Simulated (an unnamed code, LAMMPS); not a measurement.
**How settings change the result for free surface of ionic liquid MMIM+ acetate at 300 K (92 atoms)**

One fixed geometry of free surface of ionic liquid MMIM+ acetate at 300 K (92 atoms) is solved on a ladder of settings. A setting counts as converged where the r.m.s. difference of forces stays under 1 % of the r.m.s. force.

Calculated with the unnamed code; Kohn-Sham DFT, PBE+D3(BJ), PAW (set soft_2), plane waves.

## Step 1: The structure

The cell holds 92 atoms: 28 C, 8 N, 48 H and 8 O. Cell: a = 8.899 Å, b = 8.899 Å, c = 23.654 Å, α = 90.0°, β = 90.0°, γ = 90.0°. 4 MMIM+, 4 acetate placed at random, at 1.12 g/cm³, as a film with 12 Å of vacuum; overlaps pushed apart, then 10 ps at 340 K with MMFF94 bonds, angles, torsions, charges and radii (Halgren, J. Comput. Chem. 17, 490 (1996)) in harmonic and 12-6 forms; charges of ions scaled by 0.8. Snapshot after 30 ps at 300 K and fixed volume. Vacuum lies along c.

Limits known from the start: The network of contacts between molecules at the start is that of the classical potential that made the cell, and needn't be the one that DFT or experiment would give. Beside vacuum, support functions can miss their usual error bounds without a warning. Only the Γ point is sampled, in a cell whose shortest periodic width is 9 Å.

## Step 2: Making the structure

A classical potential makes the cell.

This step: classical MD, MMFF94 bonds, angles, torsions, charges and radii (Halgren, J. Comput. Chem. 17, 490 (1996)) in harmonic and 12-6 forms; charges of ions scaled by 0.8 (LAMMPS 22 Jul 2025 - Update 4).

The input, in.lmp:

```
# free surface of ionic liquid MMIM+ acetate
units real
atom_style full
boundary p p p
bond_style harmonic
angle_style harmonic
dihedral_style opls
improper_style harmonic
special_bonds lj 0 0 0.5 coul 0 0 0.75
read_data data.lmp
neigh_modify delay 0 every 1 check yes one 4000
comm_modify cutoff 12.0
timestep 0.5
thermo_style custom step time temp pe press density
thermo_modify norm yes
# push overlapping molecules apart
pair_style soft 2.6
pair_coeff * * 0.0
variable a equal ramp(1,60)
fix ad all adapt 1 pair soft a * * v_a
velocity all create 340 668474 mom yes dist gaussian
fix lim all nve/limit 0.03
fix lan all langevin 340 340 50 668475 zero yes
thermo 1000
run 3000 post no
unfix ad
pair_style lj/cut/coul/long 8.0
pair_modify mix arithmetic
pair_coeff 1 1 0.0678 3.3680   # C
pair_coeff 2 2 0.0721 3.1460   # N
pair_coeff 3 3 0.0678 3.5860   # C
pair_coeff 4 4 0.0678 3.3270   # C
pair_coeff 5 5 0.0216 2.5400   # H
pair_coeff 6 6 0.0678 3.4070   # C
# [... 19 lines left out ...]
compute msd all msd com yes
thermo 7500
fix md all nvt temp 300 300 100
run 30000 post no
print "== T300: mean square displacement over the hold $(c_msd[4]:%.2f) A^2"
unfix md
uncompute msd
write_dump all custom T300.dump id type xs ys zs modify sort id
```

Launch:

```sh
$ lmp -in in.lmp -log none -nocite
```

Numbers of over 12 decimals in the logs are rounded to 6 here.

Output:

```text
LAMMPS (22 Jul 2025 - Update 4)
Reading data file ...
  orthogonal box = (0 0 0) to (8.89919 8.89919 23.65416)
  92 atoms
  orthogonal box = (0 0 0) to (8.89919 8.89919 23.65416)
  88 bonds
  144 angles
  104 dihedrals
  24 impropers
WARNING: Bond/angle/dihedral extent > half of periodic box length
   Step          Time           Temp          PotEng         Press         Density
         0   0              340            0.36724919     213.3774       0.55378334
      1000   500            358.79442      0.96843282     1491.5885      0.55378334
      2000   1000           364.72434      1.0171414      558.5544       0.55378334
      3000   1500           357.67119      0.92901807     4328.2783      0.55378334
WARNING: Bond/angle/dihedral extent > half of periodic box length
PPPM initialization ...
  G vector (1/distance) = 0.32267975
  grid = 6 6 12
[... 31 lines left out ...]
WARNING: Bond/angle/dihedral extent > half of periodic box length
   Step          Time           Temp          PotEng         Press         Density
[... 4 lines left out ...]
WARNING: Bond/angle/dihedral extent > half of periodic box length
WARNING: Bond/angle/dihedral extent > half of periodic box length
   Step          Time           Temp          PotEng         Press         Density
[... 2 lines left out ...]
     30000   29000          313.87382     -1.8875627     -1594.0212      0.55378334
     37500   36500          343.18409     -1.8262433     -4955.0544      0.55378334
     45000   44000          290.08489     -1.773741      -6049.1834      0.55378334
     47000   46000          284.03449     -1.9439534      2439.9157      0.55378334
WARNING: Bond/angle/dihedral extent > half of periodic box length
== T300: mean square displacement over the hold 44.53 A^2
```

The input also reads data.lmp (atoms, bonds and types; not printed here).

## Step 3: Plane-wave single point

This run is the reference for what follows, at a cutoff of 420 eV.

The input, input.yaml:

```yaml
crystal:
  lattice:
    - [8.89919, 0.0, 0.0]
    - [0.0, 8.89919, 0.0]
    - [0.0, 0.0, 23.65416]
  atoms:
    - { symbol: C, position: [0.45405, 0.80404, 0.63718] }
    - { symbol: "N", position: [0.54412, 0.927, 0.66149] }
    - { symbol: C, position: [0.48564, 0.04779, 0.68575] }
    - { symbol: C, position: [0.60219, 0.12896, 0.70967] }
    - { symbol: "N", position: [0.72796, 0.04379, 0.70411] }
    - { symbol: C, position: [0.87281, 0.08839, 0.72253] }
    - { symbol: C, position: [0.69186, 0.91586, 0.67475] }
    - { symbol: H, position: [0.36753, 0.83461, 0.60866] }
    - { symbol: H, position: [0.52762, 0.7369, 0.61454] }
    - { symbol: H, position: [0.41123, 0.73806, 0.67165] }
    - { symbol: H, position: [0.37497, 0.07614, 0.6738] }
    - { symbol: H, position: [0.60984, 0.23208, 0.73367] }
    - { symbol: H, position: [0.88208, 0.20438, 0.73722] }
    - { symbol: H, position: [0.91191, 0.00389, 0.75283] }
    - { symbol: H, position: [0.94795, 0.06881, 0.68454] }
    - { symbol: H, position: [0.76836, 0.82744, 0.66472] }
    - { symbol: C, position: [0.05844, 0.43571, 0.3631] }
    - { symbol: "N", position: [0.92411, 0.50873, 0.38384] }
    - { symbol: C, position: [0.793, 0.43675, 0.4046] }
    - { symbol: C, position: [0.69296, 0.54545, 0.4175] }
    - { symbol: "N", position: [0.76782, 0.68072, 0.41431] }
    - { symbol: C, position: [0.70805, 0.83119, 0.42512] }
    - { symbol: C, position: [0.90382, 0.65361, 0.39175] }
    - { symbol: H, position: [0.05193, 0.31848, 0.37799] }
    - { symbol: H, position: [0.06481, 0.43876, 0.31574] }
    - { symbol: H, position: [0.15778, 0.49251, 0.379] }
    - { symbol: H, position: [0.78311, 0.30952, 0.40938] }
    - { symbol: H, position: [0.57529, 0.5514, 0.42669] }
    - { symbol: H, position: [0.77206, 0.88065, 0.45594] }
    - { symbol: H, position: [0.71492, 0.89362, 0.38666] }
    - { symbol: H, position: [0.58932, 0.82526, 0.44176] }
    - { symbol: H, position: [0.99202, 0.73351, 0.39012] }
    - { symbol: C, position: [0.08924, 0.43045, 0.6242] }
    - { symbol: "N", position: [0.94339, 0.3874, 0.60591] }
    - { symbol: C, position: [0.81304, 0.45421, 0.62308] }
    - { symbol: C, position: [0.69822, 0.37636, 0.59849] }
    - { symbol: "N", position: [0.76482, 0.25815, 0.57103] }
    - { symbol: C, position: [0.6806, 0.13844, 0.54774] }
    - { symbol: C, position: [0.91419, 0.26176, 0.57756] }
    - { symbol: H, position: [0.10653, 0.39824, 0.67049] }
    - { symbol: H, position: [0.18215, 0.37644, 0.59502] }
    - { symbol: H, position: [0.1099, 0.55256, 0.62114] }
    - { symbol: H, position: [0.81656, 0.56112, 0.64312] }
    - { symbol: H, position: [0.57568, 0.37982, 0.5953] }
    - { symbol: H, position: [0.63484, 0.1745, 0.5085] }
    - { symbol: H, position: [0.7639, 0.05957, 0.54162] }
    - { symbol: H, position: [0.58496, 0.10065, 0.57667] }
    - { symbol: H, position: [0.99448, 0.17718, 0.56717] }
    - { symbol: C, position: [0.70552, 0.12251, 0.19782] }
    - { symbol: "N", position: [0.65594, 0.00023, 0.23338] }
    - { symbol: C, position: [0.57646, 0.02077, 0.28499] }
    - { symbol: C, position: [0.53524, 0.87895, 0.30084] }
    - { symbol: "N", position: [0.60234, 0.78418, 0.26351] }
    - { symbol: C, position: [0.61308, 0.62857, 0.2707] }
    - { symbol: C, position: [0.67835, 0.8563, 0.22448] }
    - { symbol: H, position: [0.71393, 0.07679, 0.15356] }
    - { symbol: H, position: [0.61672, 0.20828, 0.20163] }
    - { symbol: H, position: [0.81168, 0.14964, 0.21166] }
    - { symbol: H, position: [0.54532, 0.13151, 0.29649] }
    - { symbol: H, position: [0.45612, 0.83456, 0.33318] }
    - { symbol: H, position: [0.70573, 0.59708, 0.29898] }
    - { symbol: H, position: [0.51003, 0.58622, 0.28726] }
    - { symbol: H, position: [0.62425, 0.57771, 0.22792] }
    - { symbol: H, position: [0.75592, 0.80519, 0.19531] }
    - { symbol: C, position: [0.20124, 0.6399, 0.23423] }
    - { symbol: C, position: [0.02862, 0.65076, 0.24645] }
    - { symbol: O, position: [0.99287, 0.75135, 0.28107] }
    - { symbol: O, position: [0.94189, 0.56911, 0.21692] }
    - { symbol: H, position: [0.24887, 0.73602, 0.21283] }
    - { symbol: H, position: [0.26092, 0.62953, 0.27288] }
    - { symbol: H, position: [0.2272, 0.5442, 0.20821] }
    - { symbol: C, position: [0.0685, 0.75475, 0.52814] }
    - { symbol: C, position: [0.93941, 0.80756, 0.56704] }
    - { symbol: O, position: [0.80419, 0.77729, 0.55508] }
    - { symbol: O, position: [0.97982, 0.89342, 0.60754] }
    - { symbol: H, position: [0.0328, 0.63733, 0.51313] }
    - { symbol: H, position: [0.08253, 0.84196, 0.49448] }
    - { symbol: H, position: [0.16668, 0.7394, 0.55677] }
    [... 8 atom lines left out ...]
    - { symbol: C, position: [0.45653, 0.47086, 0.72382] }
    - { symbol: O, position: [0.37188, 0.37247, 0.70176] }
    - { symbol: O, position: [0.58423, 0.51449, 0.7079] }
    - { symbol: H, position: [0.42194, 0.41668, 0.80722] }
    - { symbol: H, position: [0.5048, 0.5961, 0.79671] }
    - { symbol: H, position: [0.30788, 0.57364, 0.78863] }
kpoints:
  mp_grid: { grid: [1, 1, 1] }
hamiltonian:
  xc: pbe
  dispersion: d3bj
scf:
  occupations: { method: gaussian, width: 0.025 }
output:
  forces: true
  populations: true
  dos:
    method: { smearing: { sigma: 0.08 } }
    de: 0.1
    projected: { site_lists: { C: [C], H: [H], "N": ["N"], O: [O] } }
  eigenvalues: true
  write_density: true
  write_potential: true
  volumetric_format: npy
  elf: true
```

Launch:

```sh
$ dft run input.yaml --threads 4 --pin off --max-ram 8192MiB --backend cpu --events-out ev --progress --plain --runs-dir out
```

Output:

```text
Engine: dft, aarch64-unknown-linux-gnu
Pseudopotentials: kind: paw
Pseudopotential: C, paw, valence charge 4, recommended cutoff 420 eV (normal), C.paw
Pseudopotential: N, paw, valence charge 5, recommended cutoff 420 eV (normal), N.paw
Pseudopotential: H, paw, valence charge 1, recommended cutoff 420 eV (normal), H.paw
Pseudopotential: O, paw, valence charge 6, recommended cutoff 420 eV (normal), O.paw
[... 5 lines on functional and potentials left out ...]
Crystal: 92 atoms, lattice volume = 1873.305 Å³
Basis set: ecut = 420 eV, 36623 PW (Γ), exchange–correlation on 120×120×320 points (8 copies of the dense FFT grid, shifted against one another)
Bands: 216, of which v1, the nominal top of the filled ones, is band 124 counted from 1 (123 counted from 0)
Symmetry: 1 space group operations
Space group: P1 (ITA 1), of the structure as read, at distance tolerance 1.2e-4 Å
k-points: 1
[... 9 lines on functional and potentials left out ...]
Initial density: superposition of atomic densities (neutral atoms: chi_scale 0, normalization atom), corrected by the library's trained network
Initial wavefunctions: pseudopotential atomic-orbital guess
Functional: x = pbe(κ = 0.804, μ = 0.219515), c = pbe(β = 0.066725)
SCF iter   1: F=—  HF=-15402.554623 eV  |F-HF|=—  |Δ(HF+E_count)|=         —  Δρ=6.63e-3  dr2=1.60e0  ethr=1.77e-3  ⟨swp⟩=6.0  Hψ=1000  notcnv=0  defer=37
preconditioner: auto → Resta (q_TF=auto, 1.948 Å⁻¹)  ε∞=1.9  [insulator: Δε(μ)=3.310 eV  Ē_g=14.152 eV  σ=0.025 eV  W_gap=1.00  n_scr=234 (ndim 8)  ℏωp=13.1 eV  f_vac=0.537  D(μ)=0.00/eV (n_scr^D=0)  ε∞_Penn≈1.9  vacuum switching on, ρ_ref=1.5e-2 e/Å³]
SCF iter   2: F=—  HF=-15402.077546 eV  |F-HF|=—  |Δ(HF+E_count)|=   4.77e-1  Δρ=3.89e-3  dr2=2.45e-1  ethr=6.44e-4  ⟨swp⟩=2.0  Hψ=372  notcnv=0  defer=88
SCF iter   3: F=—  HF=-15402.028243 eV  |F-HF|=—  |Δ(HF+E_count)|=   4.93e-2  Δρ=1.56e-3  dr2=6.28e-2  ethr=9.89e-5  ⟨swp⟩=2.0  Hψ=372  notcnv=0  defer=88
SCF iter   4: F=—  HF=-15402.017170 eV  |F-HF|=—  |Δ(HF+E_count)|=   1.11e-2  Δρ=8.22e-4  dr2=1.18e-2  ethr=2.53e-5  ⟨swp⟩=3.0  Hψ=252  notcnv=0  defer=88
SCF iter   5: F=—  HF=-15402.016026 eV  |F-HF|=—  |Δ(HF+E_count)|=   1.14e-3  Δρ=3.67e-4  dr2=2.14e-3  ethr=4.77e-6  ⟨swp⟩=3.0  Hψ=252  notcnv=0  defer=88
SCF iter   6: F=—  HF=-15402.015736 eV  |F-HF|=—  |Δ(HF+E_count)|=   2.90e-4  Δρ=1.08e-4  dr2=1.22e-4  ethr=8.65e-7  ⟨swp⟩=3.0  Hψ=369  notcnv=0  defer=88
SCF iter   7: F=—  HF=-15402.015819 eV  |F-HF|=—  |Δ(HF+E_count)|=   8.28e-5  Δρ=3.64e-5  dr2=1.99e-5  ethr=4.92e-8  ⟨swp⟩=2.0  Hψ=238  notcnv=0  defer=88
SCF iter   8: F=—  HF=-15402.015845 eV  |F-HF|=—  |Δ(HF+E_count)|=   2.54e-5  Δρ=1.18e-5  dr2=1.87e-6  ethr=8.02e-9  ⟨swp⟩=2.0  Hψ=252  notcnv=0  defer=88
SCF iter   9: F=—  HF=-15402.015845 eV  |F-HF|=—  |Δ(HF+E_count)|=   6.03e-7  Δρ=6.21e-6  dr2=5.90e-7  ethr=7.54e-10  ⟨swp⟩=3.0  Hψ=251  notcnv=0  defer=88
SCF iter  10: F=-15402.015845 eV  HF=-15402.015845 eV  |F-HF|=2.50e-8  |Δ(HF+E_count)|=   1.75e-8  Δρ=1.39e-6  dr2=2.09e-8  ethr=4.03e-11  ⟨swp⟩=26.0  Hψ=2144  notcnv=0
SCF 1 converged in 10 iterations: F = -15402.015845 eV  dr2 = 2.09e-8
  greatest PAW one-centre occupation: 0.872 electrons in one spin orbital (limit 2), on the O atom at site 81 (counted from 0), in its partial waves of l = 0
WARN: The output density's exchange-correlation potential varies sharply where the density is thin. Do not read a vacuum level from v_tot or v_xc, or from such a field of the output density. On a cell that repeats whose density bears no net charge and no dipole along the vacuum's axis use v_es (v_loc + v_h of the components); [...]
SCF converged after 10 iterations
Free energy (F): -15402.015845 eV
Harris-Foulkes:  -15402.015845 eV  (|F-HF|=2.50e-8)
Internal energy: -15402.015845 eV  (E = F + TS)
E sigma→0 (E₀):  -15402.015845 eV
Fermi energy:    -0.455614 eV
--- Per-component energies (eV) ---
  E_band       = -2600.368037
  E_kinetic    = 5677.984391
  E_local      = -64998.897650  (includes V_loc(G=0)·N_el)
  E_nonlocal   = 1601.495002
  E_hartree    = 29678.184266
  E_xc         = -2832.954728
  E_vxc        = -3564.469630  (∫ρ·V_xc dr)
  E_paw        = -5100.150651  (= ΣΔE_a)
  E_vpaw       = -672.806034  (= ΣTr[D̂ρ^β])
  E_aug_tail   = -0.045210  (compensation charges beyond the density's cutoff)
  E_ewald      = 20576.153722
  E_disp       = -3.784988  (pairwise vdW)
  E_smearing   = -0.000000  (= −TS)
  E_closure    = 0.000000  (closes the sum)
  Σ components = -15402.015845   (vs F -15402.015845, Δ=0.00e0)
--- Forces (eV/Å), atoms counted from 1 ---
  atom   1  C      0.51104063     0.49844567     1.29437192
  atom   2  N      1.07234302    -2.39640274    -0.14954962
  atom   3  C      0.17784700     2.42001951     0.18696061
  atom   4  C     -0.92383645     0.03600020     0.54880857
  atom   5  N     -1.47002877    -1.03417589    -0.96551951
  atom   6  C      2.23143917    -1.19097111    -1.17960106
  atom   7  C     -0.10947367     0.98260096     0.30189786
  atom   8  H     -0.92263206     1.09528401    -0.49476639
  atom   9  H      1.54230328    -1.39174185    -1.10449549
  atom  10  H     -0.38047016    -0.35930017     0.45514511
  atom  11  H     -1.07876687     0.64389937     0.32612871
  atom  12  H     -0.35802694     0.22835010    -0.29075796
  atom  13  H     -0.38385872    -0.10879497     0.09093429
  atom  14  H      0.15247240     0.37378471     0.43756977
[...]
atom  91  H      0.76420300     0.70893773     0.67370090
  atom  92  H      0.15282351    -0.27027586    -0.04583353
  max |Σ_I F_I| component: 1.75e-5 eV/Å
--- Band table (eV) ---
  k-point 0: bands = ["-25.0869", "-24.8575", "-24.5822", "-24.5442", [... 200 levels ...], "6.4509", "6.5028", "6.5499", "6.6232", "6.6807", "6.7198", "6.7503", "6.7725", "6.8326", "6.8765", "6.9519", "7.0162"]
--- Löwdin populations: 92 sites ---
  site symbol       q [e]
     0      C      4.3725
     1      N      4.9323
     2      C      4.0710
[...]
91      H      0.8124
  spilling = 0.015356 (of n_electrons = 248.000000)
```

The job ended after 27 s (4 threads of Arm Neoverse N1, shared host; peak memory 1.6 GiB; 1.7 min of CPU time).

The program notes that the exchange-correlation potential is rough where the density is thin.

The run gave:

```yaml
free_energy: -15402.0158 eV
free_energy_per_atom: -167.4132 eV/atom
scf_cycles: 10
r_m_s_force_component: 0.8403 eV/Å
longest_force: 2.988 eV/Å
fermi_energy: -0.4556 eV
spacing_of_highest_filled_and_lowest_empty_level: 2.296 eV
spilling_of_the_projection: 0.01536
```

The r.m.s. force component of 0.84 eV/Å sets the scale for the differences below.

## Step 4: Own harder PAW set (930 eV)

The potentials are swapped, which tests an error that a higher cutoff doesn't remove. Both sets freeze the same number of core electrons. Besides, the cutoff goes from 420 to 930 eV.

This step: Kohn-Sham DFT, PBE+D3(BJ), PAW (dft set), plane waves (unnamed code).

input.yaml, the sections that differ from step 3:

```yaml
hamiltonian:
  xc: pbe
  dispersion: d3bj
  pseudopotentials: { kind: paw, source: dft }
output:
  forces: true
  populations: intrinsic
  dos:
    method: { smearing: { sigma: 0.08 } }
    de: 0.1
    projected: { site_lists: { C: [C], H: [H], "N": ["N"], O: [O] } }
  eigenvalues: true
# crystal, kpoints, scf: as in step 3
```

Output:

```text
[...]
Crystal: 92 atoms, lattice volume = 1873.305 Å³
Basis set: ecut = 930 eV, 120649 PW (Γ), exchange–correlation on 200×200×540 points (8 copies of the dense FFT grid, shifted against one another)
Bands: 216, of which v1, the nominal top of the filled ones, is band 124 counted from 1 (123 counted from 0)
Symmetry: 1 space group operations
[...]
k-points: 1
[...]
SCF iter   1: F=—  HF=-15453.073817 eV  |F-HF|=—  |Δ(HF+E_count)|=         —  Δρ=8.78e-2  dr2=1.41e2  ethr=3.10e-3  ⟨swp⟩=6.0  Hψ=1143  notcnv=0  defer=45
[...]
SCF iter  11: F=—  HF=-15402.252559 eV  |F-HF|=—  |Δ(HF+E_count)|=   1.45e-7  Δρ=4.35e-6  dr2=2.80e-7  ethr=4.03e-11  ⟨swp⟩=22.0  Hψ=2149  notcnv=0
SCF iter  12: F=-15402.252559 eV  HF=-15402.252559 eV  |F-HF|=1.43e-8  |Δ(HF+E_count)|=   5.62e-9  Δρ=1.44e-6  dr2=2.16e-8  ethr=4.03e-11  ⟨swp⟩=6.0  Hψ=809  notcnv=0
SCF 1 converged in 12 iterations: F = -15402.252559 eV  dr2 = 2.16e-8
[...]
SCF converged after 12 iterations
Free energy (F): -15402.252559 eV
[...]
Internal energy: -15402.252559 eV  (E = F + TS)
E sigma→0 (E₀):  -15402.252559 eV
Fermi energy:    -0.453769 eV
[...]
Σ components = -15402.252559   (vs F -15402.252559, Δ=0.00e0)
--- Forces (eV/Å), atoms counted from 1 ---
  atom   1  C      0.51227715     0.48850189     1.28530937
  atom   2  N      1.06685573    -2.40588315    -0.15419141
  atom   3  C      0.15062751     2.43639457     0.18567419
  atom   4  C     -0.93470021     0.05973182     0.56096408
[...]
atom  92  H      0.15492471    -0.27150874    -0.04565455
  max |Σ_I F_I| component: 6.68e-5 eV/Å
--- Band table (eV) ---
[...]
--- intrinsic populations: 92 sites ---
  site symbol       q [e]
     0      C      4.4294
     1      N      5.0451
     2      C      4.1075
[...]
91      H      0.8337
  spilling = 0.000000 (of n_electrons = 248.000000)
```

The job ended after 1.8 min (4 threads; peak memory 5.4 GiB).

Keys that differ from the reference: hamiltonian.pseudopotentials.kind = "paw" and hamiltonian.pseudopotentials.source = "dft".

Forces differ from the reference by 8.7 meV/Å r.m.s., 1.0 % of their size. It took 1.8 min and 12 cycles; the reference's time can't be set against it, since the two runs asked for unlike analyses.

(Continued in part 2 of 3.)

[Logs are printed without paths, hosts, clocks, repeated set-up lines and the standing remarks that a program may print on its own settings, such as how far it seeks lower states.]

[Hosts, paths, dates, database ids (printed as entryN), source tags and the programs' standing remarks are cut or masked in the printed files.]

[The MMFF94 radii named for the starting cell were scaled by 0.96; in molecules described by MMFF94, hydrogen bound to N, O or S took a small fixed 12-6 site in their place.]
